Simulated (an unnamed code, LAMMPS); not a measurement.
# Amorphous 59Ga2O3-41P2O5 (mol %) (128 atoms) in motion

How do the atoms of amorphous 59Ga2O3-41P2O5 (mol %) (128 atoms) move, and what local order do they keep?

Main program and level: unnamed code; Kohn-Sham DFT, revPBE, PAW (set soft_2), plane waves.

Report form: the programs' logs are mostly left out.

### Step 1. Set-up

The cell holds 128 atoms: 26 Ga, 18 P and 84 O. Its edges and angles: a = 11.458 Å, b = 11.458 Å, c = 11.458 Å, α = 90.0°, β = 90.0°, γ = 90.0°. 128 atoms (26 Fe, 18 P, 84 O) placed at random at 3.33 g/cm³, melted at 5000 K for 10 ps at fixed volume with the Morse and Coulomb pair potential with partial charges (Pedone, Malavasi, Menziani, Cormack and Segre, J. Phys. Chem. B 110, 11780 (2006)). Quenched from 5000 K to 300 K at 100 K/ps and fixed volume, held 10 ps at zero pressure, then minimised at fixed cell. Then Fe was replaced by Ga and the cell scaled by 1.005 (the potential has no terms for the new elements, so the cell is a start for a DFT relaxation).

What the set-up can't give: The quench rate of 100 K/ps is many orders above laboratory rates, so the cell is likely richer in defects and strain than a real sample. The network of bonds at the start is that of the classical potential that made the cell. Sampling is at Γ alone, for a cell whose shortest periodic width is 11 Å.

### Step 2. How the cell was made

A classical potential supplies the starting structure, since it reaches far longer times than DFT.

This step: classical MD, Morse and Coulomb pair potential with partial charges (Pedone, Malavasi, Menziani, Cormack and Segre, J. Phys. Chem. B 110, 11780 (2006)) (LAMMPS 22 Jul 2025 - Update 4).

in.lmp

```
# melt-quench of Fe26P18O84
units metal
atom_style charge
boundary p p p
region box block 0 11.8730 0 11.8730 0 11.8730
create_box 3 box
mass 1 55.8450   # Fe
mass 2 30.9738   # P
mass 3 15.9990   # O
create_atoms 1 random 26 757480 NULL overlap 1.5 maxtry 2000
create_atoms 2 random 18 757487 NULL overlap 1.5 maxtry 2000
create_atoms 3 random 84 757494 NULL overlap 1.5 maxtry 2000
pair_style hybrid/overlay pedone 5.5 coul/long 8.0
pair_coeff * * coul/long
pair_coeff 1 3 pedone 0.418981 1.620376 2.382183 2   # Fe-O
pair_coeff 2 3 pedone 0.831326 2.585833 1.800790 1   # P-O
pair_coeff 3 3 pedone 0.042395 1.379316 3.618701 22   # O-O
set type 1 charge 1.8
set type 2 charge 3
set type 3 charge -1.2
kspace_style pppm 1.0e-4
neigh_modify delay 0 every 1 check yes
thermo_style custom step time temp pe press density
thermo_modify norm yes
timestep 0.002
thermo 100
min_style cg
minimize 1e-4 1e-4 200 2000
reset_timestep 0
velocity all create 5000 757481 mom yes dist gaussian
fix lim all nve/limit 0.05
fix lan all langevin 5000 5000 0.2 757482 zero yes
thermo 500
run 1000 post no
# [... 10 lines left out ...]
thermo 1666
fix md all npt temp 300 300 0.2 iso 0 0 2
run 5000 post no
unfix md
thermo 100
min_style cg
minimize 0 1e-3 2000 20000
write_dump all custom glass.dump id type xs ys zs modify sort id
```

Run with:

```console
$ lmp -in in.lmp -log none -nocite
```

### Step 3. Single point at the start

The forces at the start show how far the geometry lies from a minimum of this functional.

input.yaml

```yaml
crystal:
  lattice:
    - [11.45846, 0.0, 0.0]
    - [0.0, 11.45846, 0.0]
    - [0.0, 0.0, 11.45846]
  atoms:
    - { symbol: Ga, position: [0.94636, 0.57109, 0.56067] }
    - { symbol: Ga, position: [0.75142, 0.39916, 0.18327] }
    - { symbol: Ga, position: [0.50589, 0.80942, 0.79156] }
    - { symbol: Ga, position: [0.42987, 0.10167, 0.70808] }
    - { symbol: Ga, position: [0.73535, 0.8971, 0.8342] }
    - { symbol: Ga, position: [0.84889, 0.05031, 0.05133] }
    - { symbol: Ga, position: [0.87766, 0.11891, 0.772] }
    - { symbol: Ga, position: [0.64777, 0.60941, 0.42536] }
    - { symbol: Ga, position: [0.22146, 0.70273, 0.86706] }
    - { symbol: Ga, position: [0.56558, 0.89694, 0.56206] }
    - { symbol: Ga, position: [0.2347, 0.98758, 0.45188] }
    - { symbol: Ga, position: [0.49281, 0.47334, 0.87066] }
    - { symbol: Ga, position: [0.49965, 0.74921, 0.03352] }
    - { symbol: Ga, position: [0.45864, 0.39058, 0.60771] }
    - { symbol: Ga, position: [0.19772, 0.4101, 0.78769] }
    - { symbol: Ga, position: [0.49406, 0.10223, 0.41994] }
    - { symbol: Ga, position: [0.07812, 0.53574, 0.02173] }
    - { symbol: Ga, position: [0.73363, 0.64494, 0.97129] }
    - { symbol: Ga, position: [0.78385, 0.4055, 0.91331] }
    - { symbol: Ga, position: [0.63831, 0.1945, 0.87296] }
    - { symbol: Ga, position: [0.27389, 0.25004, 0.46447] }
    - { symbol: Ga, position: [0.13816, 0.39082, 0.25131] }
    - { symbol: Ga, position: [0.34095, 0.17594, 0.22484] }
    - { symbol: Ga, position: [0.25127, 0.78297, 0.16543] }
    - { symbol: Ga, position: [0.05912, 0.85266, 0.98032] }
    - { symbol: Ga, position: [0.83521, 0.04582, 0.33289] }
    - { symbol: P, position: [0.67781, 0.19594, 0.59536] }
    - { symbol: P, position: [0.22217, 0.52163, 0.49624] }
    - { symbol: P, position: [0.09582, 0.0189, 0.21357] }
    - { symbol: P, position: [0.14475, 0.15242, 0.67487] }
    - { symbol: P, position: [0.35969, 0.51128, 0.12172] }
    - { symbol: P, position: [0.60932, 0.1521, 0.14783] }
    [... 90 atom lines left out ...]
    - { symbol: O, position: [0.56264, 0.49444, 0.69984] }
    - { symbol: O, position: [0.75656, 0.73617, 0.1024] }
    - { symbol: O, position: [0.15572, 0.70876, 0.0337] }
    - { symbol: O, position: [0.58842, 0.12809, 0.01979] }
    - { symbol: O, position: [0.71963, 0.58386, 0.57848] }
    - { symbol: O, position: [0.80189, 0.17189, 0.62964] }
kpoints:
  mp_grid: { grid: [1, 1, 1] }
hamiltonian:
  xc: revpbe
scf:
  occupations: { method: fixed }
output:
  forces: true
```

Run with:

```console
$ dft run input.yaml --threads 4 --pin off --max-ram 8192MiB --backend cpu --events-out ev --progress --plain --runs-dir out
```

It took 51 s on 4 threads of Arm Neoverse N1, shared host; peak memory 2.4 GiB; 3.3 min of CPU time.

The run gave:

```yaml
free_energy: -159900.5297 eV
free_energy_per_atom: -1249.2229 eV/atom
scf_cycles: 10
r_m_s_force_component: 1.068 eV/Å
longest_force: 3.934 eV/Å
fermi_energy: 5.953 eV
```

The r.m.s. force component of 1.1 eV/Å sets the starting point.

Neighbours are counted within 2.50 Å (O-Ga), 1.98 Å (O-P).

Length of the force by element and coordination:

| element | coordination | atoms | mean length of the force (eV/Å) | spread | least | most |
| --- | --- | --- | --- | --- | --- | --- |
| Ga | all | 26 | 1.18 | 0.474 | 0.346 | 2.19 |
| Ga | 4 | 2 | 1.32 | 0.875 | 0.445 | 2.19 |
| Ga | 5 | 12 | 1.22 | 0.340 | 0.732 | 1.64 |
| Ga | 6 | 12 | 1.12 | 0.485 | 0.346 | 1.97 |
| O | all | 84 | 1.72 | 0.878 | 0.219 | 3.93 |
| O | 2 | 43 | 1.68 | 0.740 | 0.400 | 2.88 |
| O | 3 | 38 | 1.85 | 0.983 | 0.219 | 3.93 |
| O | 4 | 3 | 0.626 | 0.260 | 0.377 | 0.986 |
| P | all | 18 | 1.98 | 0.800 | 0.620 | 3.47 |

### Step 4. Dynamics started at 300 K

A Nosé–Hoover thermostat steers the temperature while disturbing the dynamics little. The time step is 1.0 fs.

Changes to input.yaml since step 3:

```diff
@@ -15 +15,8 @@
   forces: true
+md:
+  timestep: 1.0
+  n_steps: 120
+  ensemble: nvt_nose_hoover
+  temperature: 300
+  initial_velocities: maxwell_boltzmann
+  seed: 9588
```

Wall time 60 min (4 threads); peak memory 2.7 GiB; 3.9 h of CPU time.

The program notes that it switched symmetry off.

The trajectory, sampled:

| time (fs) | T (K) | potential (meV/atom) | conserved (meV/atom) |
| --- | --- | --- | --- |
| 0.0 | 300 | 0.0 | 0.00 |
| 8.0 | 411 | -14.4 | -0.09 |
| 16.0 | 335 | -4.7 | -0.02 |
| 24.0 | 334 | -4.9 | -0.03 |
| 32.0 | 407 | -14.7 | -0.07 |
| 40.0 | 411 | -15.8 | -0.04 |
| 48.0 | 442 | -20.8 | -0.08 |
| 56.0 | 400 | -16.5 | -0.03 |
| 64.0 | 487 | -29.3 | -0.10 |
| 72.0 | 406 | -20.6 | -0.04 |
| 80.0 | 421 | -24.0 | -0.07 |
| 88.0 | 418 | -25.0 | -0.07 |
| 96.0 | 416 | -26.0 | -0.07 |
| 104.0 | 420 | -27.8 | -0.08 |
| 112.0 | 405 | -26.9 | -0.07 |
| 120.0 | 412 | -28.9 | -0.08 |

Mean square displacement from the first frame to the last: Ga 0.089 Å², P 0.076 Å², O 0.11 Å².

The mean square displacement by time lag:

| time lag (fs) | Ga (Å²) | O (Å²) | P (Å²) |
| --- | --- | --- | --- |
| 1.0 | 1.6e-5 | 6.1e-5 | 3.4e-5 |
| 3.0 | 1.4e-4 | 5.4e-4 | 3.0e-4 |
| 5.0 | 3.9e-4 | 0.00149 | 8.2e-4 |
| 8.0 | 9.9e-4 | 0.00366 | 0.00199 |
| 10.0 | 0.00154 | 0.00551 | 0.00299 |
| 13.0 | 0.00259 | 0.00868 | 0.00467 |
| 15.0 | 0.00342 | 0.0109 | 0.00585 |
| 18.0 | 0.00487 | 0.0144 | 0.00760 |
| 20.0 | 0.00596 | 0.0166 | 0.00871 |
| 23.0 | 0.00777 | 0.0199 | 0.0103 |
| 25.0 | 0.00908 | 0.0220 | 0.0112 |
| 28.0 | 0.0112 | 0.0251 | 0.0126 |
| 30.0 | 0.0127 | 0.0272 | 0.0135 |
| 32.0 | 0.0143 | 0.0293 | 0.0144 |
| 35.0 | 0.0167 | 0.0325 | 0.0158 |
| 37.0 | 0.0185 | 0.0347 | 0.0169 |
| 40.0 | 0.0211 | 0.0380 | 0.0186 |
| 42.0 | 0.0230 | 0.0403 | 0.0198 |
| 45.0 | 0.0258 | 0.0438 | 0.0217 |
| 47.0 | 0.0277 | 0.0461 | 0.0231 |
| 50.0 | 0.0306 | 0.0494 | 0.0252 |
| 52.0 | 0.0325 | 0.0516 | 0.0266 |
| 55.0 | 0.0355 | 0.0547 | 0.0289 |
| 57.0 | 0.0374 | 0.0567 | 0.0304 |
| 60.0 | 0.0404 | 0.0597 | 0.0329 |

Over the second half of 120 fs the temperature averages 423 K, falling from about 450 to 408 K (means over the first and last quarter of that half). The conserved energy stays within 0.11 meV/atom, peak to peak. From first frame to last O has the largest mean square displacement, 0.11 Å² at the end; the farthest move is 0.70 Å. The mean temperature of 423 K lies well off the 300 K of the input, so the thermostat hasn't yet brought the run to equilibrium. The count of bonds goes from 212 in the first frame to 205 in the last, by one set of cutoffs: 10 pairs passed out of them and 3 came within. The run spans 0.12 ps, too short for its means to be equilibrium values.

### Step 5. Structure statistics late in the run

The g(r) is a mean over the second half; what follows it is taken at the last frame.

Bonds before and after, by the cutoffs listed below:

| pair | bonds before | bonds after | mean before (Å) | mean after (Å) | spread before (Å) | spread after (Å) |
| --- | --- | --- | --- | --- | --- | --- |
| O-Ga | 140 | 133 | 2.050 | 1.994 | 0.137 | 0.159 |
| O-P | 72 | 72 | 1.529 | 1.574 | 0.019 | 0.053 |

Density 4.10 g/cm³, 11.75 Å³ an atom.

Mean of 14 frames. g(r), total and by pair (bins of 0.2 Å):

| r (Å) | total | O-O | O-Ga | O-P | Ga-Ga | Ga-P | P-P |
| --- | --- | --- | --- | --- | --- | --- | --- |
| 1.40 | 0.22 | 0.00 | 0.00 | 1.19 | 0.00 | 0.00 | 0.00 |
| 1.60 | 1.90 | 0.00 | 0.00 | 10.29 | 0.00 | 0.00 | 0.00 |
| 1.80 | 0.80 | 0.00 | 2.86 | 0.23 | 0.00 | 0.00 | 0.00 |
| 2.00 | 1.32 | 0.00 | 4.94 | 0.00 | 0.00 | 0.00 | 0.00 |
| 2.20 | 0.28 | 0.03 | 1.00 | 0.00 | 0.00 | 0.00 | 0.00 |
| 2.40 | 0.56 | 1.01 | 0.46 | 0.00 | 0.00 | 0.00 | 0.00 |
| 2.60 | 1.40 | 3.04 | 0.31 | 0.00 | 0.14 | 0.00 | 0.00 |
| 2.80 | 0.95 | 1.84 | 0.31 | 0.07 | 1.03 | 0.21 | 0.55 |
| 3.00 | 1.01 | 1.52 | 0.31 | 0.46 | 1.85 | 1.64 | 0.67 |
| 3.20 | 1.15 | 1.01 | 0.54 | 1.09 | 1.58 | 5.22 | 0.45 |
| 3.40 | 1.00 | 0.78 | 0.84 | 1.17 | 2.25 | 2.30 | 0.00 |
| 3.60 | 0.95 | 0.60 | 1.28 | 1.10 | 1.79 | 1.12 | 0.32 |
| 3.80 | 0.91 | 0.54 | 1.06 | 1.67 | 0.91 | 0.38 | 1.08 |
| 4.00 | 1.04 | 0.74 | 1.21 | 1.52 | 0.66 | 0.98 | 1.25 |
| 4.20 | 1.12 | 0.78 | 1.58 | 1.42 | 0.63 | 0.54 | 2.25 |
| 4.40 | 1.09 | 0.88 | 1.51 | 1.14 | 0.80 | 0.65 | 1.58 |
| 4.60 | 1.02 | 1.14 | 1.16 | 0.76 | 0.45 | 0.60 | 1.12 |
| 4.80 | 1.05 | 1.29 | 0.98 | 0.71 | 0.51 | 0.91 | 1.29 |
| 5.00 | 1.00 | 1.23 | 0.77 | 0.80 | 0.72 | 1.02 | 1.47 |
| 5.20 | 0.98 | 1.15 | 0.67 | 1.02 | 0.94 | 1.01 | 0.83 |
| 5.40 | 0.99 | 1.20 | 0.70 | 0.91 | 1.14 | 0.83 | 1.25 |
| 5.60 | 0.92 | 0.96 | 0.76 | 0.93 | 1.25 | 1.20 | 0.85 |

Bonds by pair of elements; cutoffs follow the first minimum of g(r), held within bounds set by covalent radii, and pairs that aren't listed don't count as bonded:

| pair A-B | cutoff (Å) | bonds | mean length (Å) | spread (Å) | shortest (Å) | B about A | A about B |
| --- | --- | --- | --- | --- | --- | --- | --- |
| O-Ga | 2.5 | 133 | 1.99 | 0.159 | 1.75 | 1.58 | 5.12 |
| O-P | 2.08 | 72 | 1.57 | 0.053 | 1.48 | 0.857 | 4 |

How many atoms have how many bonded neighbours:

| element | mean | 2 | 3 | 4 | 5 | 6 |
| --- | --- | --- | --- | --- | --- | --- |
| Ga | 5.12 | 0 | 0 | 4 | 15 | 7 |
| O | 2.44 | 52 | 27 | 5 | 0 | 0 |
| P | 4 | 0 | 0 | 18 | 0 | 0 |

Bond angles, per cent of each kind in bins of 5°:

| angle (°) | O-Ga-O | O-P-O | Ga-O-P | Ga-O-Ga |
| --- | --- | --- | --- | --- |
| 60–65 | 0.4 | 0.0 | 0.0 | 0.0 |
| 65–70 | 1.8 | 0.0 | 0.0 | 0.0 |
| 70–75 | 4.3 | 0.0 | 0.0 | 0.0 |
| 75–80 | 6.8 | 0.0 | 0.0 | 0.0 |
| 80–85 | 10.8 | 0.0 | 0.0 | 3.9 |
| 85–90 | 10.0 | 0.0 | 1.2 | 7.7 |
| 90–95 | 10.8 | 1.8 | 0.0 | 10.3 |
| 95–100 | 9.3 | 3.7 | 0.0 | 12.8 |
| 100–105 | 8.6 | 16.7 | 0.0 | 7.7 |
| 105–110 | 6.5 | 27.8 | 2.5 | 11.5 |
| 110–115 | 4.3 | 36.1 | 2.5 | 6.4 |
| 115–120 | 3.2 | 11.1 | 8.6 | 9.0 |
| 120–125 | 1.8 | 2.8 | 14.8 | 6.4 |
| 125–130 | 3.6 | 0.0 | 18.5 | 11.5 |
| 130–135 | 1.1 | 0.0 | 18.5 | 5.1 |
| 135–140 | 1.1 | 0.0 | 12.3 | 1.3 |
| 140–145 | 1.8 | 0.0 | 8.6 | 2.6 |
| 145–150 | 2.1 | 0.0 | 3.7 | 0.0 |
| 150–155 | 1.4 | 0.0 | 4.9 | 1.3 |
| 155–160 | 1.4 | 0.0 | 1.2 | 1.3 |
| 160–165 | 5.4 | 0.0 | 1.2 | 0.0 |
| 165–170 | 1.8 | 0.0 | 1.2 | 0.0 |
| 170–175 | 1.4 | 0.0 | 0.0 | 1.3 |
| 175–180 | 0.4 | 0.0 | 0.0 | 0.0 |

Bond angles (no mean is given where the spread exceeds 20°):

| angle | count | mean (°) | spread (°) |
| --- | --- | --- | --- |
| O-Ga-O | 279 | - | - |
| O-P-O | 108 | 109 | 5.7 |
| Ga-O-P | 81 | 131 | 12.5 |
| Ga-O-Ga | 78 | 111 | 18.4 |
| P-O-P | 4 | 135 | 13.1 |

Oxygen atoms by the number of network formers (Si, P, Ge, B, Al, As, Ga) bound to them:

| network formers bound to O | O atoms | per cent |
| --- | --- | --- |
| 0 | 0 | 0 |
| 1 | 0 | 0 |
| 2 | 52 | 61.9 |
| 3 | 27 | 32.1 |
| 4 | 5 | 6 |

Network units: each former by its oxygen neighbours and how many of them bridge to another former:

| former | O neighbours | bridging O | atoms |
| --- | --- | --- | --- |
| P | 4 | 4 | 18 |
| Ga | 4 | 4 | 4 |
| Ga | 5 | 5 | 15 |
| Ga | 6 | 6 | 7 |

Bond length by coordination (bonds to H left out):

| element | coordination | atoms | mean bond length (Å) |
| --- | --- | --- | --- |
| Ga | 4 | 4 | 1.9 |
| Ga | 5 | 15 | 1.99 |
| Ga | 6 | 7 | 2.04 |
| O | 2 | 52 | 1.74 |
| O | 3 | 27 | 1.93 |
| O | 4 | 5 | 2.08 |

Rings of the network by King's shortest-path rule, up to 12 atoms, one path for each pair of neighbours; H, halogens, alkali and alkaline-earth atoms are left out, and the last column divides by all other atoms, bonded or not:

| ring size (atoms) | rings | per network atom |
| --- | --- | --- |
| 4 | 20 | 0.156 |
| 6 | 47 | 0.367 |
| 8 | 66 | 0.516 |
| 10 | 62 | 0.484 |
| 12 | 24 | 0.188 |

First main peaks of g(r), for some of the pairs, lie near 2.6 Å (O-O), 1.9 Å (O-Ga), 1.6 Å (O-P) and 3.2 Å (Ga-P). By these cutoffs 58 % of Ga atoms have 5, 62 % of O atoms have 2 and all P atoms have 4 bonded neighbours. 62 % of the oxygens bridge two formers (P and Ga) and 0 % are non-bridging; 32 % join three; 6 % join four. The commonest Ga unit has 5 oxygens, 5 of them shared with other formers (15 of 26 atoms). Rings of 8 atoms are the most common (30 % of those counted); sizes run from 4 to 12, where the search stops.

(Continued in part 2 of 2.)

[Logs are printed without paths, hosts, clocks, repeated set-up lines and the standing remarks that a program may print on its own settings, such as how far it seeks lower states.]

[Hosts, paths, dates, database ids (printed as entryN), source tags and the programs' standing remarks are cut or masked in the printed files.]
